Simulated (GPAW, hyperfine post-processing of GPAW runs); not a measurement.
# Reading the 7Li spectrum of LiFeF3

Calculated values: DFT, revPBE+U, plane-wave PAW, GPAW setups, collinear spin, scalar-relativistic (GPAW), contact and point-dipole shifts scaled to 320 K with Θ = 0 K (a pure Curie law); spin-only moments, above the ordering temperature.

```cif
data_structure
_symmetry_space_group_name_H-M 'P 1'
_symmetry_Int_Tables_number 1
_cell_length_a 4.8319
_cell_length_b 5.0635
_cell_length_c 5.0759
_cell_angle_alpha 61.267
_cell_angle_beta 89.908
_cell_angle_gamma 89.867
_cell_volume 108.89
loop_
_atom_site_label
_atom_site_type_symbol
_atom_site_fract_x
_atom_site_fract_y
_atom_site_fract_z
_atom_site_occupancy
Fe1 Fe 0.43261 0.66610 0.66562 1
Fe2 Fe 0.93242 0.33411 0.33398 1
F3 F 0.18135 0.68341 0.31557 1
F4 F 0.18254 0.99502 0.68473 1
F5 F 0.68245 0.68470 0.99677 1
F6 F 0.18119 0.31585 0.00210 1
F7 F 0.68121 0.00606 0.31485 1
F8 F 0.68154 0.31650 0.68449 1
Li9 Li 0.93067 0.99873 0.99956 1
Li10 Li 0.43063 0.99941 0.00242 1
```

7Li MAS at 11.7 T (193.6 MHz), 62.5 kHz, 320 K; contact and dipolar shift alone, no orbital or quadrupolar part; lines under 1.5 % of the strongest are left out. Lines of the NMR spectrum (strongest = 100):

```tsv
position (ppm)	intensity
-1349.9	2.2
-1027.1	8.9
-704.3	20
-381.5	47
-58.7	18
264.1	47
586.9	100
909.7	47
1232.5	6.9
```

Q: Find the isotropic shifts among the lines and assign them to the Li sites.

Sidebands are spaced by 323 ppm (the spinning rate over the resonance of 193.6 MHz). An isotropic line need not be the tallest: it is the area-weighted centre of its own family of sidebands, and the one that stays put when the rate is changed. Isotropic shifts: 264 ppm for atom 9 and the 1 atom equivalent to it (9 Fe through links of 90° (6) and 133 to 135° (6)), reduced anisotropy -1308 ppm.

Cost of the run (GPAW, SCF, revPBE+U, spin-polarised, LiFeF3, 10 atoms, k-mesh 4×4×4, cutoff 500 eV): 3.2 min of wall time on 4 MPI ranks of Arm Neoverse V2, shared host.

[Logs are printed without paths, hosts, clocks, repeated set-up lines and the standing remarks that a program may print on its own settings, such as how far it seeks lower states.]

[Hosts, paths, dates, database ids (printed as entryN), source tags and the programs' standing remarks are cut or masked in the printed files.]
